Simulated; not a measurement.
# The (100) face of CsCl-type HfRu (6-atom slab): surface electronic structure, part 3 of 3

Wanted: the bands by layer, the work function or ionisation potential, and valence spectra of the (100) face of CsCl-type HfRu (6-atom slab). Spin–orbit coupling is left out of the bands unless a step names it.

DFT, PBEsol, plane-wave PAW, default files, scalar-relativistic (the session's first sound run).

So far, work function, upper face (eV): step 2 (bands by layer) 4.13.

### Step 3. With LDA

This step: DFT, LDA, plane-wave PAW, default files, scalar-relativistic.

The run is repeated with LDA on the same cell, to see how much the levels hang on the functional.

Contents of input.yaml:

```yaml
crystal:
  lattice:
    - [3.233, 0.0, 0.0]
    - [0.0, 3.233, 0.0]
    - [0.0, 0.0, 22.0825]
  atoms:
    - { symbol: Hf, position: [1.0, 1.0, 0.6755841983] }
    - { symbol: Ru, position: [0.5, 0.5, 0.6093437895] }
    - { symbol: Hf, position: [1.0, 1.0, 0.5341884976] }
    - { symbol: Ru, position: [0.5, 0.5, 0.4635913495] }
    - { symbol: Hf, position: [1.0, 1.0, 0.390195856] }
    - { symbol: Ru, position: [0.5, 0.5, 0.316993094] }
kpoints:
  mp_grid: { grid: [12, 12, 1] }
scf:
  occupations: { method: fermi_dirac, width: 0.05 }
  n_extra_bands: 8
hamiltonian:
  xc: lda
  pseudopotentials: { kind: paw }
output:
  forces: true
  write_potential: true
  volumetric_format: []
  eigenstates:
    kpoints:
      - [0.5, 0.5, 0.0]
      - [0.475, 0.475, 0.0]
      - [0.45, 0.45, 0.0]
      - [0.425, 0.425, 0.0]
      - [0.4, 0.4, 0.0]
      - [0.375, 0.375, 0.0]
      # [... 40 more points ...]
      - [0.5, 0.42857143, 0.0]
      - [0.5, 0.46428571, 0.0]
    e_range: [-8.0, 4.0]
    unfold:
      supercell_matrix: [[1, 0, 0], [0, 1, 0], [0, 0, 1]]
      layers:
        axis: 3
        edges: [0.135854, 0.426893, 0.426993, 0.571666, 0.571766, 0.856723]
efield:
  axis: 3
  dipole_correction: true
```

Run with:

```bash
$ dft run input.yaml --threads 8 --pin off --max-ram 20480MiB --backend cpu --events-out ev --progress --plain --runs-dir out
```

Numbers of over 12 decimals in the logs are rounded to 6 here.

What it wrote:

```text
[...]
Crystal: 6 atoms, lattice volume = 230.813 Å³
Basis set: ecut = 420 eV, 4513 PW (Γ)
Bands: 71, of which v1, the nominal top of the filled ones, is band 63 counted from 1 (62 counted from 0)
Symmetry: 8 space group operations
[...]
k-points: 28 of 144
[...]
SCF iter   1: F=—  HF=-63705.271557 eV  |F-HF|=—  |Δ(HF+E_count)|=         —  Δρ=1.83e-2  dr2=7.01e0  ethr=1.77e-3  p=0.034 e·Å  D=2.63e-2 V/Å  ΔV_dip=-0.58 eV  dr2_dipole=4.44e0  V_vac-E_F(+/−)=4.13/4.71 eV  ⟨swp⟩=6.1  Hψ=6640  notcnv=0
[...]
SCF iter  11: F=-63705.109826 eV  HF=-63705.109826 eV  |F-HF|=7.23e-8  |Δ(HF+E_count)|=   5.76e-7  Δρ=3.50e-6  dr2=3.51e-8  ethr=7.94e-11  p=0.011 e·Å  D=8.29e-3 V/Å  ΔV_dip=-0.18 eV  dr2_dipole=5.28e-10  V_vac-E_F(+/−)=4.24/4.42 eV  ⟨swp⟩=12.0  Hψ=17038  notcnv=0
[...]
SCF 1 converged in 11 iterations: F = -63705.109826 eV  dr2 = 3.51e-8
[...]
NSCF: frozen V_eff on 48 k-points
[...]
SCF converged after 11 iterations
Free energy (F): -63705.109826 eV
[...]
Internal energy: -63705.079375 eV  (E = F + TS)
E sigma→0 (E₀):  -63705.094600 eV
Entropy (-TS):   -0.030451 eV (-5.075 meV/atom)
Fermi energy:    7.497067 eV
Dipole field:    D = 0.008263 V/Å  (p = 0.010540 e·Å, saw-weighted, corrected)
Work function:   Φ+ = 4.2379 eV   Φ− = 4.4213 eV
[...]
--- Forces (eV/Å), atoms counted from 1 ---
  atom   1  Hf     0.00000000     0.00000000    -0.40664284
  atom   2  Ru     0.00000000     0.00000000     0.10200734
  atom   3  Hf    -0.00000000     0.00000000    -0.04528045
  atom   4  Ru     0.00000000     0.00000000     0.04847172
  atom   5  Hf    -0.00000000     0.00000000    -2.43306274
  atom   6  Ru     0.00000000     0.00000000     2.73454431
  max |Σ_I F_I| component: 3.73e-5 eV/Å
--- Band table (eV; the first three rows and the last of 28) ---
  k-point 0: bands = [... 59 lower, 6.2733, 6.8935, 7.0601, 7.0601, 7.3499, 7.4870, 7.6799, 8.2450, ... 4 higher]
  k-point 1: bands = [... 59 lower, 6.1614, 6.9093, 7.0830, 7.1183, 7.3571, 7.5765, 7.6489, 8.3603, ... 4 higher]
  k-point 2: bands = [... 59 lower, 5.9746, 6.6955, 7.0945, 7.2396, 7.3646, 7.6965, 7.9251, 8.6614, ... 4 higher]
  k-point 27: bands = [... 59 lower, 7.2581, 7.4555, 7.4555, 7.5882, 7.7198, 8.0194, 8.4811, 8.6229, ... 4 higher]
```

Wall time 8.6 s (8 threads of INTEL XEON PLATINUM 8581C at 2.30GHz (Emerald Rapids), shared host); peak memory 1.3 GiB; 65 s of CPU time.

This step gave:

```
free energy               : -63705.1098 eV
energy at zero smearing   : -63705.0946 eV
smearing term TS          : 0.03045 eV
Fermi energy              : 7.497 eV
work function, upper face : 4.237 eV
work function, lower face : 4.421 eV
```

A(k,E), total over k along the path and E. Zero: Fermi level.

Values in eV⁻¹, 12 rows by 16 columns, each cell a mean:
```
1.1 2.9 4.7 4.0 3.7 3.4 4.0 3.3 3.0 3.6 3.6 3.6 4.4 4.2 3.2 1.1
3.9 4.9 3.9 3.0 2.2 1.7 1.5 1.6 2.5 2.7 2.8 3.2 3.7 4.4 3.9 3.7
4.6 2.1 1.9 1.1 2.5 4.4 4.8 5.0 3.8 2.6 3.3 3.4 3.7 2.1 3.2 4.8
1.2 1.8 1.2 2.9 2.9 2.5 3.1 2.4 2.1 4.0 4.1 3.8 2.8 3.4 2.2 1.2
5.2 5.6 4.8 4.1 4.1 5.2 5.8 5.8 5.3 3.9 3.4 3.1 3.8 4.5 4.5 5.0
2.5 3.9 6.1 5.7 5.2 3.6 2.1 2.5 3.5 4.4 3.6 3.5 3.4 3.2 3.9 2.6
5.5 4.8 5.0 4.4 2.4 1.3 1.3 1.5 1.9 2.1 3.0 3.3 3.7 4.3 5.0 5.5
1.6 2.0 1.9 2.8 3.7 3.5 2.7 2.9 3.3 2.7 2.9 3.4 3.9 4.2 2.2 1.6
1.7 1.3 1.2 1.0 1.1 1.8 3.0 2.5 1.7 2.4 2.8 2.4 1.7 0.6 1.2 1.7
0.1 0.1 0.1 0.7 0.8 1.2 0.9 1.1 1.1 1.0 0.3 0.2 0.1 0.1 0.1 0.1
0.0 0.0 0.0 0.1 0.8 0.5 0.5 0.4 1.0 0.2 0.1 0.1 0.0 0.0 0.0 0.0
0.0 0.0 0.0 0.0 0.1 0.8 1.1 1.1 0.2 0.0 0.0 0.0 0.0 0.0 0.0 0.0
```
Columns: k along the path (Å⁻¹) from 0 to 3.32; rows upwards: E (eV) from -7.7 to 1.92.

Peaks of A(k,E) at the labelled points: for each region the eleven nearest the zero at most, each over 6 % of that point's highest, and the highest may be left out; weight and spread sum the levels within three half widths or 0.3 eV, so near peaks share levels. Peaks of the spectral function, the first 40 of 127 rows:

```
point  weight on  E (eV)  A (1/eV)  weight near the peak  rms spread of levels (eV)
    M      total   -2.98     9.152                     5                      0.132
    M      total   -2.18     5.833                     4                      0.102
    M      total   -1.96     10.59                     4                      0.102
    M      total   -1.36     8.337                     2                          0
    M      total   -0.22     5.652                     3                      0.093
    M      total   -0.04     10.13                     5                      0.154
    M      total     0.2     6.367                     4                       0.11
    M      total    0.52     4.832                     2                       0.15
    M      total       1     5.295                     2                      0.071
    M      total    1.12     5.246                     2                      0.071
    M        top   -4.86     2.296                 0.559                          0
    M        top   -4.54      1.12                 0.235                          0
    M        top   -3.74     1.777                 0.388                          0
    M        top   -3.24      7.71                 2.055                      0.058
    M        top   -2.02     2.355                 0.657                      0.043
    M        top   -1.36     4.225                 1.038                          0
    M        top   -0.24     4.349                 1.519                      0.094
    M        top   -0.04     2.943                  2.16                      0.196
    M        top    0.22     2.935                 1.174                      0.131
    M        top    0.52     1.332                 0.899                      0.136
    M     middle   -4.54     2.421                 0.576                          0
    M     middle   -3.74     2.098                 0.487                          0
    M     middle   -3.24     2.623                 2.094                      0.115
    M     middle   -2.98      6.48                 2.094                      0.115
    M     middle      -2     2.067                 0.722                      0.084
    M     middle   -1.36     1.955                 0.466                          0
    M     middle   -0.02     4.977                 2.143                      0.088
    M     middle    0.08     5.265                 2.129                      0.086
    M     middle    0.52     2.394                 0.731                      0.135
    M     middle    0.98     1.217                 0.272                      0.005
    M     bottom   -3.26     2.234                 0.848                      0.141
    M     bottom   -2.98     1.536                 0.848                      0.141
    M     bottom   -2.18     4.286                  2.62                      0.115
    M     bottom   -1.94     6.907                  2.62                      0.115
    M     bottom   -1.36     2.153                 0.495                          0
    M     bottom   -0.04     2.246                 0.695                       0.11
    M     bottom    0.22     0.953                 0.695                       0.11
    M     bottom    0.52     1.103                 0.369                      0.148
    M     bottom       1     3.979                 1.725                       0.07
    M     bottom    1.12     4.748                 1.725                       0.07
```

The planar mean, electrostatic potential oscillates, so the rows of the table below give means over windows of 1.62 Å about each position, cut where the curve ends. Its maxima inside the range that stand out by 2 % of the span (Å: eV): 7.8: -6.17, 9.4: -6.95, 11.0: -7.81, 12.7: -6.67, 14.3: -9.57. Its minima: 7.1: -15.4, 8.7: -10.8, 10.3: -16.6, 11.8: -11.1, 13.5: -17.0, 14.9: -11.5.

From the Fermi level. Table of planar mean, electrostatic potential by z; means over each step:

```
z (Å)  planar mean, electrostatic potential (eV)
 0.81                                       4.39
 2.43                                       4.42
 4.05                                       4.38
 5.67                                       1.95
 7.29                                      -10.6
 8.91                                      -9.23
10.53                                      -12.2
12.15                                      -9.39
13.77                                      -13.1
15.39                                      -7.12
17.01                                       3.16
18.63                                       4.20
20.25                                       4.24
21.87                                       4.29
```

Side by side:

```
                      quantity  this run  base run  difference
work function, upper face (eV)    4.2374     4.132       0.105
work function, lower face (eV)    4.4215    4.1212       0.300
```

One result that differs is the work function, lower face, 4.42 eV against 4.12 eV.

### Step 4. Results

```json
{
  "work function": "4.13 eV",
  "states held at the top": "-0.15 eV at Γ (82 % in the top region); -0.24 eV at M (99 % in the top region)",
  "Ru 4d centre of the filled part above −10 eV, from the plotted curve, middle": "-2.70 eV",
  "Hf 5d centre of the filled part above −10 eV, from the plotted curve, layer 1": "-2.31 eV",
  "Hf 5d centre of the filled part above −10 eV, from the plotted curve, layer 3": "-2.97 eV"
}
```

In words: The Fermi level of the (100) face of CsCl-type HfRu (6-atom slab) lies 4.13 eV below the vacuum. 2 levels of weight over 0.3 between −3.0 and 1.7 eV at the labelled points keep to the outer layers (over 60 % in the top region, under 6 % in the middle), as surface states do (in so thin a slab a quantum-well level with a node in the middle can look the same); of these the nearest to the zero is at -0.15 eV (Γ). At 21.2 eV the valence spectrum has its highest listed peaks within 10.2 eV at 0.5 eV (Ru 4d), 2.1 eV (Ru 4d) and 2.8 eV (Ru 4d). At 1486.7 eV the valence spectrum has its highest listed peak within 13 eV at 11.8 eV (Hf 4f). The shell named is the one with most of the intensity, cross sections included, not always the one with most states there. With LDA, the work function moves from 4.13 to 4.24 eV. Semilocal functionals put filled localised shells such as Hf 4f too near the top of the filled states. The window's lower edge cuts through the Hf 5p line, so its counts, centres and shares of the area are artefacts of the cut. Small or evenly spaced maxima in the DOS and spectra can be ripples of the k-mesh or the slab's few quantum-well levels. Spin–orbit coupling is left out, which matters for the heavy atoms here. The slab's own atoms span 7.9 Å, so bulk bands appear as a few quantum-well levels, and states of the two faces can mix. The program warns of density or levels in the vacuum in some of these runs, so vacuum levels and energy differences can be a little off.

[Logs are printed without paths, hosts, clocks, repeated set-up lines and the standing remarks that a program may print on its own settings, such as how far it seeks lower states.]

[Hosts, paths, dates, database ids (printed as entryN), source tags and the programs' standing remarks are cut or masked in the printed files.]

[Maps of the electrostatic potential energy from the program leave out the sawtooth potential of an applied field or a dipole correction, so their vacuum need not be flat; work functions include it.]
